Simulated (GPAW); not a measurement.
# Calculated records

```
! title: Bands by layer and vacuum level of monolayer T-ZrS2
! method: DFT, PBEsol, PAW datasets of GPAW, plane waves, scalar-relativistic
! program: GPAW 26.7.0
! settings of one run: cutoff 420 eV, 12×12×1 k-mesh, Fermi-Dirac occupations, smearing width 0.02 eV, gpaw pw, DOS method Gaussian, spectral half width 0.1 eV, supercell matrix ([1, 0, 0], [0, 1, 0], [0, 0, 1]), primitive lattice ([3.629999, 0.0, 0.0], [-1.815, 3.143671, 0.0], [0.0, 0.0, 17.91564]) Å, weights of the smooth orbitals' Fourier coefficients, renormalised
! cost: 2 runs, 3 min in all on 2 MPI ranks of Intel Xeon at 2.80GHz (Skylake/Cascade Lake), shared host (the runs of this entry)
! notes: The affinity uses the Kohn–Sham gap, which is too small, so the true affinity is lower and the true ionisation potential usually higher.
! ionisation potential: 6.38 eV
! electron affinity (Kohn–Sham): 5.35 eV
CELL_PARAMETERS angstrom
3.63000 0.00000 0.00000
-1.81500 3.14367 0.00000
0.00000 0.00000 17.91564
ATOMIC_POSITIONS crystal
S 0.33333 0.66667 0.58075
Zr 0.00000 0.00000 0.50000
S 0.66667 0.33333 0.41925
```

[Logs are printed without paths, hosts, clocks, repeated set-up lines and the standing remarks that a program may print on its own settings, such as how far it seeks lower states.]

[Hosts, paths, dates, database ids (printed as entryN), source tags and the programs' standing remarks are cut or masked in the printed files.]

[Maps of the electrostatic potential energy from the unnamed code leave out the sawtooth potential of an applied field or a dipole correction, so their vacuum need not be flat; work functions include it.]
